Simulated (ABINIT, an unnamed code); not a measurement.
# Ag (Silver): electron-phonon coupling

Wanted: the coupling constant λ of Ag (Silver) at ambient pressure.

Calculated with ABINIT 10.8.3; DFT PBE, scalar-relativistic, plane waves, PseudoDojo norm-conserving pseudopotentials.

This is a report of a sequence of runs, with most program output left out.

## (1) Starting point

The structure is cubic, space group Fm-3m (No. 225). Conventional cell: a = 4.085 Å, b = 4.085 Å, c = 4.085 Å, α = 90.00°, β = 90.00°, γ = 90.00°. Ag has 12 Ag at 2.89 Å nearest.

## (2) A probe with smearing

A first run with smearing and empty bands tells whether the crystal has a gap, which decides between fixed occupations and smearing later on.

probe.abi reads:

```
# ground state
tolvrs 1.0d-08
prtden 1
prtwf 1

# basis, mesh and filling
ecut 37.0
ngkpt 8 8 8
nshiftk 1
shiftk 0.0 0.0 0.0
istwfk *1
occopt 7
tsmear 0.005
nband 16
nstep 100
diemac 9.0
prtebands 0
prtgsr 0

# cell and atoms
acell 5.459200992 5.459200992 5.459200992
rprim 
    0.0 0.7071067812 0.7071067812
    0.7071067812 0.0 0.7071067812
    0.7071067812 0.7071067812 0.0
ntypat 1
znucl 47
natom 1
typat 1
xred 
    0.0 0.0 0.0
pp_dirpath "./pseudo"
pseudos "Ag.upf"
```

Launch:

```
> OMP_NUM_THREADS=1 mpirun -n 8 abinit probe.abi > probe.log
```

Wall time 3.6 s (8 MPI ranks of INTEL XEON PLATINUM 8581C at 2.10GHz (Emerald Rapids), shared host).

This step gave:

```
volume per atom   : 17.05 Å³
pressure          : 3.369 GPa
gap on the k-mesh : 0 eV
```

No gap opens on this mesh, so smearing is kept; the printed pressure holds the stress of the finite basis too.

## (3) Relaxing the cell and atoms

The harmonic expansion needs vanishing forces, and a free crystal bears no stress, so cell and atoms are brought to rest. Stress is more sensitive to the basis than forces are: the last 3 Ha under the cutoff are smoothed with ecutsm, and the cutoff is raised above that of the later runs.

relax.abi reads:

```
# relaxation
ionmov 2
optcell 2
dilatmx 1.08
ntime 40
tolmxf 1.0d-05
tolvrs 1.0d-14
prtwf 0
prtden 0
chksymtnons 0

# basis, mesh and filling
ecut 46.0
ecutsm 3.0
ngkpt 12 12 12
nshiftk 1
shiftk 0.0 0.0 0.0
istwfk *1
occopt 7
tsmear 0.01
nband 16
nstep 100
diemac 1000000.0
prtebands 0
prtgsr 0

# cell and atoms
acell 5.459200992 5.459200992 5.459200992
rprim 
    0.0 0.7071067812 0.7071067812
    0.7071067812 0.0 0.7071067812
    0.7071067812 0.7071067812 0.0
ntypat 1
znucl 47
natom 1
typat 1
xred 
    0.0 0.0 0.0
pp_dirpath "./pseudo"
pseudos "Ag.upf"
```

Launch:

```
> OMP_NUM_THREADS=1 mpirun -n 8 abinit relax.abi > relax.log
```

It took 50 s on 8 MPI ranks; 6.6 min of CPU time.

The steps of the relaxation:

| step | energy less that of the first step (eV) | largest force (eV/Å) | volume (Å³) |
| --- | --- | --- | --- |
| 1 | 0.0000 | 0.0000 | 17.05 |
| 2 | -0.0063 | 0.0000 | 17.30 |
| 3 | -0.0116 | 0.0000 | 17.81 |
| 4 | -0.0117 | 0.0000 | 17.86 |
| 5 | -0.0117 | 0.0000 | 17.86 |

| conventional cell, symmetrised | before | after | change |
| --- | --- | --- | --- |
| a (Å) | 4.085 | 4.150 | +1.6 % |
| b (Å) | 4.085 | 4.150 | +1.6 % |
| c (Å) | 4.085 | 4.150 | +1.6 % |
| volume (Å³/atom) | 17.05 | 17.86 | +4.8 % |

The relaxed structure:

```
Ag
1.0
     0.00000    2.07476    2.07476
     2.07476    0.00000    2.07476
     2.07476    2.07476    0.00000
Ag
1
Direct
  0.00000 0.00000 0.00000
```

Numbers from this step:

* volume per atom: 17.86 Å³
* pressure: 9.39e-5 GPa

The volume changes by +4.8 % in this run and stands +4.8 % from the first cell.

## (4) Ground state

First-order wavefunctions inherit every error of the ground state, hence the very tight tolvrs. Smearing stays on, as the first look found no gap above 0.3 eV.

gs.abi reads:

```
# ground state
tolvrs 1.0d-16
prtden 1
prtwf 1

# basis, mesh and filling
ecut 37.0
ngkpt 12 12 12
nshiftk 1
shiftk 0.0 0.0 0.0
istwfk *1
occopt 7
tsmear 0.01
nband 16
nstep 100
diemac 1000000.0
prtebands 0
prtgsr 0

# cell and atoms
acell 5.544751474 5.544751474 5.544751474
rprim 
    0.0 0.7071067812 0.7071067812
    0.7071067812 0.0 0.7071067812
    0.7071067812 0.7071067812 0.0
ntypat 1
znucl 47
natom 1
typat 1
xred 
    0.0 0.0 0.0
pp_dirpath "./pseudo"
pseudos "Ag.upf"
```

Launch:

```
> OMP_NUM_THREADS=1 mpirun -n 8 abinit gs.abi > gs.log
```

The job ended after 6.8 s (8 MPI ranks; 53 s of CPU time).

Numbers from this step:

```yaml
pressure: -1.818 GPa
```

The cell stands at -1.8 GPa: the relaxation ran with a smoothed and higher cutoff, and the difference is a stress of the finite basis.

## (5) Linear response at Γ

At q = 0 one unit cell holds all displacements. The response is solved for single atoms along the cell's directions, and symmetry skips those that follow from others. The crystal is treated as a metal, which screens a static field, so no field response is asked.

dfpt_gamma.abi reads:

```

# common to the responses
getwfk_filepath "gso_WFK"
kptopt 2
nqpt 1
qpt 0.0 0.0 0.0
asr 0
chneut 0

# displacements
rfphon 1
rfatpol 1 1
rfdir 1 1 1
tolvrs 1.0d-10
prtwf 0
prtpot 1

# basis, mesh and filling
ecut 37.0
ngkpt 12 12 12
nshiftk 1
shiftk 0.0 0.0 0.0
istwfk *1
occopt 7
tsmear 0.01
nband 16
nstep 100
diemac 1000000.0
prtebands 0
prtgsr 0

# cell and atoms
acell 5.544751474 5.544751474 5.544751474
rprim 
    0.0 0.7071067812 0.7071067812
    0.7071067812 0.0 0.7071067812
    0.7071067812 0.7071067812 0.0
ntypat 1
znucl 47
natom 1
typat 1
xred 
    0.0 0.0 0.0
pp_dirpath "./pseudo"
pseudos "Ag.upf"
```

Launch:

```
> OMP_NUM_THREADS=1 mpirun -n 8 abinit dfpt_gamma.abi > dfpt_gamma.log
```

It took 18 s on 8 MPI ranks.

With one atom there are acoustic modes alone, which should vanish; they come out at 3.08 cm⁻¹ in size, the error that the sum rule removes later.

## (6) Phonons on a q mesh

Linear response treats each wavevector of the 4×4×4 mesh in the unit cell; the first-order potentials are kept for the electron-phonon matrix elements.

dfpt_q.abi reads:

```
ndtset 7

# wavevectors
qpt1 0.25 0.0 0.0
qpt2 0.5 0.0 0.0
qpt3 0.25 0.25 0.0
qpt4 0.5 0.25 0.0
qpt5 -0.25 0.25 0.0
qpt6 0.5 0.5 0.0
qpt7 -0.25 0.5 0.25

# displacements
getwfk_filepath "gso_WFK"
getwfq_filepath "gso_WFK"
kptopt 3
nqpt 1
rfphon 1
rfatpol 1 1
rfdir 1 1 1
tolvrs 1.0d-10
prtwf 0
prtpot 1

# basis, mesh and filling
ecut 37.0
ngkpt 12 12 12
nshiftk 1
shiftk 0.0 0.0 0.0
istwfk *1
occopt 7
tsmear 0.01
nband 16
nstep 100
diemac 1000000.0
prtebands 0
prtgsr 0

# cell and atoms
acell 5.544751474 5.544751474 5.544751474
rprim 
    0.0 0.7071067812 0.7071067812
    0.7071067812 0.0 0.7071067812
    0.7071067812 0.7071067812 0.0
ntypat 1
znucl 47
natom 1
typat 1
xred 
    0.0 0.0 0.0
pp_dirpath "./pseudo"
pseudos "Ag.upf"
```

Launch:

```
> OMP_NUM_THREADS=1 mpirun -n 8 abinit dfpt_q.abi > dfpt_q.log
```

Elapsed: 19 min, on 8 MPI ranks.

Numbers from this step:

* lowest mode on the q mesh (acoustic ones at the zone centre apart): 48.07 cm⁻¹

Frequencies (cm⁻¹) before the sum rule at the irreducible wavevectors but Γ, which is solved apart; negative means imaginary. Frequencies by wavevector:

| q (fractions) | star | mode 1 | mode 2 | mode 3 |
| --- | --- | --- | --- | --- |
| 0.25 0 0 | 8 | 48.07 | 48.07 | 113.6 |
| 0.5 0 0 | 4 | 70.13 | 70.13 | 158.4 |
| 0.25 0.25 0 | 6 | 73.31 | 73.31 | 115.4 |
| 0.5 0.25 0 | 24 | 87.66 | 101.2 | 144.6 |
| -0.25 0.25 0 | 12 | 68.68 | 103 | 135.4 |
| 0.5 0.5 0 | 3 | 104.3 | 104.3 | 155 |
| -0.25 0.5 0.25 | 6 | 98.99 | 128.4 | 128.4 |

## (7) Dispersion

anaddb transforms the dynamical matrices to force constants and back along the path; points of the mesh come back as solved, but for the sum rule and, in polar crystals, the LO-TO term at Γ; the rest is interpolation.

anaddb.abi reads:

```
ddb_filepath "all_DDB"
output_file "anaddb.abo"
outdata_prefix "anaddb"
ifcflag 1
ngqpt 4 4 4
nqshft 1
q1shft 0.0 0.0 0.0
asr 1
chneut 0
dipdip 0
dipquad 0
quadquad 0
enunit 0
eivec 0
nph1l 62
qph1l 
    0.0 0.0 0.0 1.0
    0.05 0.0 0.05 1.0
    0.1 0.0 0.1 1.0
    0.15 0.0 0.15 1.0
    0.2 0.0 0.2 1.0
    0.25 0.0 0.25 1.0
    0.3 0.0 0.3 1.0
    0.35 0.0 0.35 1.0
    0.4 0.0 0.4 1.0
    0.45 0.0 0.45 1.0
    0.5 0.0 0.5 1.0
    0.5125 0.025 0.5125 1.0
    0.525 0.05 0.525 1.0
    0.5375 0.075 0.5375 1.0
    0.55 0.1 0.55 1.0
    0.5625 0.125 0.5625 1.0
    0.575 0.15 0.575 1.0
    0.5875 0.175 0.5875 1.0
    0.6 0.2 0.6 1.0
    0.6125 0.225 0.6125 1.0
    0.625 0.25 0.625 1.0
    0.375 0.375 0.75 1.0
    0.3375 0.3375 0.675 1.0
    0.3 0.3 0.6 1.0
    0.2625 0.2625 0.525 1.0
    0.225 0.225 0.45 1.0
    0.1875 0.1875 0.375 1.0
    0.15 0.15 0.3 1.0
    0.1125 0.1125 0.225 1.0
    0.075 0.075 0.15 1.0
    0.0375 0.0375 0.075 1.0
    0.0 0.0 0.0 1.0
    0.05 0.05 0.05 1.0
    0.1 0.1 0.1 1.0
    0.15 0.15 0.15 1.0
    0.2 0.2 0.2 1.0
    0.25 0.25 0.25 1.0
    0.3 0.3 0.3 1.0
    0.35 0.35 0.35 1.0
    0.4 0.4 0.4 1.0
    0.45 0.45 0.45 1.0
    0.5 0.5 0.5 1.0
    0.5 0.475 0.525 1.0
    0.5 0.45 0.55 1.0
    0.5 0.425 0.575 1.0
    0.5 0.4 0.6 1.0
    0.5 0.375 0.625 1.0
    0.5 0.35 0.65 1.0
    0.5 0.325 0.675 1.0
    0.5 0.3 0.7 1.0
    0.5 0.275 0.725 1.0
    0.5 0.25 0.75 1.0
    0.5 0.225 0.725 1.0
    0.5 0.2 0.7 1.0
    0.5 0.175 0.675 1.0
    0.5 0.15 0.65 1.0
    0.5 0.125 0.625 1.0
    0.5 0.1 0.6 1.0
    0.5 0.075 0.575 1.0
    0.5 0.05 0.55 1.0
    0.5 0.025 0.525 1.0
    0.5 0.0 0.5 1.0
```

mrgddb.in reads:

```
all_DDB
merged
8
dfpt_gammao_DDB
dfpt_qo_DS1_DDB
dfpt_qo_DS2_DDB
dfpt_qo_DS3_DDB
dfpt_qo_DS4_DDB
dfpt_qo_DS5_DDB
dfpt_qo_DS6_DDB
dfpt_qo_DS7_DDB
```

Launch:

```
> mrgddb < mrgddb.in > mrgddb.log
> OMP_NUM_THREADS=1 anaddb anaddb.abi > anaddb.log
```

Wall time 0.64 s (1 thread).

Numbers from this step:

```yaml
lowest_frequency_on_the_path: 0 cm⁻¹
```

Anaddb. Phonon branches along the path, in cm⁻¹:

| point | branch 1 | branch 2 | branch 3 |
| --- | --- | --- | --- |
| Γ | 0 | 0 | 0 |
| halfway | 73 | 73 | 116 |
| X | 104 | 104 | 155 |
| halfway | 101 | 108 | 151 |
| U | 94 | 120 | 140 |
| jump to K | 94 | 120 | 140 |
| halfway | 53 | 80 | 123 |
| Γ | 0 | 0 | 0 |
| halfway | 48 | 48 | 114 |
| L | 70 | 70 | 158 |
| halfway | 82 | 103 | 146 |
| W | 99 | 128 | 128 |
| halfway | 102 | 111 | 147 |
| X | 104 | 104 | 155 |

All branches are real along the path.

## (8) Density of states

Sums over the zone need many more wavevectors than were solved, so the interpolation is sampled on a dense mesh.

anaddb.abi reads:

```
ddb_filepath "all_DDB"
output_file "anaddb.abo"
outdata_prefix "anaddb"
ifcflag 1
ngqpt 4 4 4
nqshft 1
q1shft 0.0 0.0 0.0
asr 1
chneut 0
dipdip 0
dipquad 0
quadquad 0
prtdos 2
ng2qpt 19 19 19
dosdeltae 4.5563e-06
ntemper 11
temperinc 100.0
tempermin 0.0
```

Launch:

```
> OMP_NUM_THREADS=1 anaddb anaddb.abi > anaddb.log
```

Wall time 0.75 s (1 thread).

Numbers from this step:

* share of modes beyond 3i cm⁻¹ on the dense interpolated mesh: 0
* zero-point energy per atom: 18.83 meV
* heat capacity at 300 K: 24.42 J/(mol atoms K)
* vibrational entropy at 300 K: 44.60 J/(mol atoms K)

Tetrahedra. The phonon density of states by wavenumber; read off at these points:

wavenumber (cm⁻¹), phonon density of states (1/cm⁻¹/cell) and a bar:
```
      0.0     0.0000 
      5.0     0.0000 
     10.0     0.0001 
     15.0     0.0006 
     20.0     0.0011 #
     25.0     0.0020 #
     30.0     0.0027 #
     35.0     0.0039 ##
     40.0     0.0052 ###
     45.0     0.0069 ####
     50.0     0.0089 #####
     55.0     0.0115 ######
     60.0     0.0150 ########
     65.0     0.0199 ###########
     70.0     0.0301 ################
     75.0     0.0359 ####################
     80.0     0.0372 ####################
     85.0     0.0384 #####################
     90.0     0.0395 ######################
     95.0     0.0402 ######################
     97.0     0.0410 ######################
    100.0     0.0338 ##################
    105.0     0.0259 ##############
    110.0     0.0236 #############
    115.0     0.0217 ############
    120.0     0.0192 ###########
    125.0     0.0112 ######
    130.0     0.0094 #####
    135.0     0.0331 ##################
    140.0     0.0501 ###########################
    144.0     0.0548 ##############################
    145.0     0.0414 #######################
    150.0     0.0207 ###########
    155.0     0.0065 ####
    160.0     0.0000
```

Harmonic thermodynamic functions per atom, summed over the density of states scaled to three modes an atom; melting is ignored. Thermodynamic functions:

| T (K) | F_vib (meV/atom) | S (J/mol-atom/K) | C_V (J/mol-atom/K) |
| --- | --- | --- | --- |
| 0 | 18.83 | 0 | 0 |
| 50 | 17.69 | 7.141 | 13.13 |
| 100 | 10.74 | 19.18 | 20.76 |
| 200 | -17.99 | 34.81 | 23.78 |
| 300 | -59.47 | 44.6 | 24.42 |
| 400 | -109.5 | 51.66 | 24.64 |
| 500 | -166 | 57.17 | 24.75 |
| 600 | -227.7 | 61.69 | 24.81 |
| 700 | -293.7 | 65.52 | 24.84 |
| 800 | -363.3 | 68.84 | 24.87 |
| 900 | -436.2 | 71.77 | 24.88 |
| 1000 | -512 | 74.39 | 24.89 |

At 300 K the heat capacity has reached 98 % of the Dulong-Petit value.

## (9) Levels on a dense mesh

The coupling is a sum over pairs of states at the Fermi level and needs a much denser mesh than the density does.

nscf.abi reads:

```
# bands on a dense mesh
iscf -2
getden_filepath "gso_DEN"
tolwfr 1.0d-16
nbdbuf 2
prtwf 1

# basis, mesh and filling
ecut 37.0
ngkpt 24 24 24
nshiftk 1
shiftk 0.0 0.0 0.0
istwfk *1
occopt 7
tsmear 0.01
nband 16
nstep 100
diemac 1000000.0
prtebands 0
prtgsr 0

# cell and atoms
acell 5.544751474 5.544751474 5.544751474
rprim 
    0.0 0.7071067812 0.7071067812
    0.7071067812 0.0 0.7071067812
    0.7071067812 0.7071067812 0.0
ntypat 1
znucl 47
natom 1
typat 1
xred 
    0.0 0.0 0.0
pp_dirpath "./pseudo"
pseudos "Ag.upf"
```

Launch:

```
> OMP_NUM_THREADS=1 mpirun -n 8 abinit nscf.abi > nscf.log
```

Elapsed: 18 s, on 8 MPI ranks; 2.4 min of CPU time.

## (10) Coupling on the Fermi surface

The double-delta sum over the Fermi surface is done by tetrahedra, which need no width.

eph.abi reads:

```
# electron-phonon driver
optdriver 7
eph_task 1
getwfk_filepath "nscfo_WFK"
getddb_filepath "all_DDB"
getdvdb_filepath "all_DVDB"
ddb_ngqpt 4 4 4
eph_intmeth 2
eph_fsewin 0.15
symdynmat 0
dipdip 0
dipquad 0
quadquad 0
ph_ngqpt 12 12 12
ph_nqshift 1
ph_qshift 0.0 0.0 0.0
ph_intmeth 1
ph_smear 3.0 meV
ph_ndivsm 8
ph_nqpath 3
ph_qpath 
    0.0 0.0 0.0
    0.5 0.0 0.5
    0.625 0.25 0.625
prtphdos 0

# basis, mesh and filling
ecut 37.0
ngkpt 24 24 24
nshiftk 1
shiftk 0.0 0.0 0.0
istwfk *1
occopt 7
tsmear 0.01
nband 16
nstep 100
diemac 1000000.0
prtebands 0
prtgsr 0

# cell and atoms
acell 5.544751474 5.544751474 5.544751474
rprim 
    0.0 0.7071067812 0.7071067812
    0.7071067812 0.0 0.7071067812
    0.7071067812 0.7071067812 0.0
ntypat 1
znucl 47
natom 1
typat 1
xred 
    0.0 0.0 0.0
pp_dirpath "./pseudo"
pseudos "Ag.upf"
```

Launch:

```
> mrgdv merge all_DVDB dfpt_gammao_POT1 dfpt_qo_DS1_POT1 dfpt_qo_DS1_POT2 dfpt_qo_DS2_POT1 dfpt_qo_DS2_POT2 dfpt_qo_DS3_POT1 dfpt_qo_DS4_POT1 dfpt_qo_DS4_POT2 dfpt_qo_DS4_POT3 dfpt_qo_DS5_POT1 dfpt_qo_DS5_POT3 dfpt_qo_DS6_POT1 dfpt_qo_DS7_POT1 dfpt_qo_DS7_POT2
> OMP_NUM_THREADS=1 mpirun -n 8 abinit eph.abi > eph.log
```

It took 36 s on 8 MPI ranks.

Read from the output:

| Quantity | Value |
| --- | --- |
| electron-phonon coupling constant | 0.1329 |
| density of states at the Fermi level | 0.2788 states/eV/cell |
| logarithmic mean frequency weighted by the coupling | 145.1 K |

Couplings of single modes at the solved wavevectors; frequencies and widths converted from Hartree. Mode couplings:

| q (fractions) | mode | frequency (cm⁻¹) | lambda | linewidth (GHz) |
| --- | --- | --- | --- | --- |
| 0.25 0 0 | 1 | 48.2 | 0.0501 | 0.38 |
| 0.25 0 0 | 2 | 48.2 | 0.0501 | 0.38 |
| 0.25 0 0 | 3 | 113.6 | 0.043 | 1.81 |
| 0.5 0 0 | 1 | 70.2 | 0.0177 | 0.28 |
| 0.5 0 0 | 2 | 70.2 | 0.0177 | 0.28 |
| 0.5 0 0 | 3 | 158.4 | 0.0368 | 3.01 |
| 0.25 0.25 0 | 1 | 73.4 | 0.0264 | 0.46 |
| 0.25 0.25 0 | 2 | 73.4 | 0.0264 | 0.46 |
| 0.25 0.25 0 | 3 | 115.5 | 0.1242 | 5.39 |
| 0.5 0.25 0 | 1 | 87.7 | 0.0384 | 0.96 |
| 0.5 0.25 0 | 2 | 101.3 | 0.0715 | 2.39 |
| 0.5 0.25 0 | 3 | 144.7 | 0.0332 | 2.26 |
| -0.25 0.25 0 | 1 | 68.7 | 0 | 0 |
| -0.25 0.25 0 | 2 | 103.1 | 0.0451 | 1.56 |
| -0.25 0.25 0 | 3 | 135.4 | 0.0468 | 2.79 |
| 0.5 0.5 0 | 1 | 104.4 | 0.0014 | 0.05 |
| 0.5 0.5 0 | 2 | 104.4 | 0.0014 | 0.05 |
| 0.5 0.5 0 | 3 | 155 | 0.0327 | 2.56 |
| -0.25 0.5 0.25 | 1 | 99 | 0.1175 | 3.75 |
| -0.25 0.5 0.25 | 2 | 128.4 | 0.055 | 2.95 |
| -0.25 0.5 0.25 | 3 | 128.4 | 0.055 | 2.95 |

ω_log is not in the output file: it is worked out here from the mode couplings with the weights of the stars. The run also writes an interpolated α²F; it is smeared by 3 meV, which distorts soft spectra, and is not used here.

λ sums to 0.13 on the q mesh, where the acoustic modes at Γ count as zero; the strongest single coupling, 0.12, is that of mode 3 at q = (0.25 0.25 0) (the Gaussian sums give totals of 0.10 and 0.13).

## (11) Electron-phonon sums

The same sum with Gaussians of 0.14 eV shows how far λ hangs on the way of summing.

eph.abi: that of step 10 with these lines changed.

```diff
@@ -7,3 +7,4 @@
 ddb_ngqpt 4 4 4
-eph_intmeth 2
+eph_intmeth 1
+eph_fsmear 0.005
 eph_fsewin 0.15
```

Launch:

```
> OMP_NUM_THREADS=1 mpirun -n 8 abinit eph.abi > eph.log
```

Elapsed: 1.7 min, on 8 MPI ranks.

Numbers from this step:

| Quantity | Value |
| --- | --- |
| electron-phonon coupling constant | 0.1002 |
| logarithmic mean frequency weighted by the coupling | 134.1 K |

Couplings of single modes at the solved wavevectors; frequencies and widths converted from Hartree. Mode couplings:

| q (fractions) | mode | frequency (cm⁻¹) | lambda | linewidth (GHz) |
| --- | --- | --- | --- | --- |
| 0.25 0 0 | 1 | 48.2 | 0.0719 | 0.54 |
| 0.25 0 0 | 2 | 48.2 | 0.0719 | 0.54 |
| 0.25 0 0 | 3 | 113.6 | 0.0358 | 1.51 |
| 0.5 0 0 | 1 | 70.2 | 0.0074 | 0.12 |
| 0.5 0 0 | 2 | 70.2 | 0.0074 | 0.12 |
| 0.5 0 0 | 3 | 158.4 | 0.0328 | 2.68 |
| 0.25 0.25 0 | 1 | 73.4 | 0.0197 | 0.34 |
| 0.25 0.25 0 | 2 | 73.4 | 0.0197 | 0.34 |
| 0.25 0.25 0 | 3 | 115.5 | 0.0355 | 1.54 |
| 0.5 0.25 0 | 1 | 87.7 | 0.0193 | 0.48 |
| 0.5 0.25 0 | 2 | 101.3 | 0.073 | 2.44 |
| 0.5 0.25 0 | 3 | 144.7 | 0.0165 | 1.12 |
| -0.25 0.25 0 | 1 | 68.7 | 0.0115 | 0.18 |
| -0.25 0.25 0 | 2 | 103.1 | 0.0306 | 1.06 |
| -0.25 0.25 0 | 3 | 135.4 | 0.0639 | 3.81 |
| 0.5 0.5 0 | 1 | 104.4 | 0.0098 | 0.35 |
| 0.5 0.5 0 | 2 | 104.4 | 0.0098 | 0.35 |
| 0.5 0.5 0 | 3 | 155 | 0.0056 | 0.44 |
| -0.25 0.5 0.25 | 1 | 99 | 0.0308 | 0.98 |
| -0.25 0.5 0.25 | 2 | 128.4 | 0.016 | 0.86 |
| -0.25 0.5 0.25 | 3 | 128.4 | 0.016 | 0.86 |

ω_log is not in the output file: it is worked out here from the mode couplings with the weights of the stars. The run also writes an interpolated α²F; it is smeared by 3 meV, which distorts soft spectra, and is not used here.

λ sums to 0.10 on the q mesh, where the acoustic modes at Γ count as zero, against 0.13 by tetrahedra; the strongest single coupling, 0.073, is that of mode 2 at q = (0.5 0.25 0).

## (12) Electron-phonon sums

The same sum with Gaussians of 0.27 eV shows how far λ hangs on the way of summing.

eph.abi: that of step 11 with these lines changed.

```diff
@@ -8,3 +8,3 @@
 eph_intmeth 1
-eph_fsmear 0.005
+eph_fsmear 0.01
 eph_fsewin 0.15
```

The job ended after 1.8 min (8 MPI ranks; 14 min of CPU time).

Read from the output:

* electron-phonon coupling constant: 0.1335
* logarithmic mean frequency weighted by the coupling: 137.7 K

(Continued in part 2 of 2.)

[Host names and launcher messages were left out of these logs when they were recorded.]

[Logs are printed without paths, hosts, clocks, repeated set-up lines and the standing remarks that a program may print on its own settings, such as how far it seeks lower states.]

[Hosts, paths, dates, database ids (printed as entryN), source tags and the programs' standing remarks are cut or masked in the printed files.]
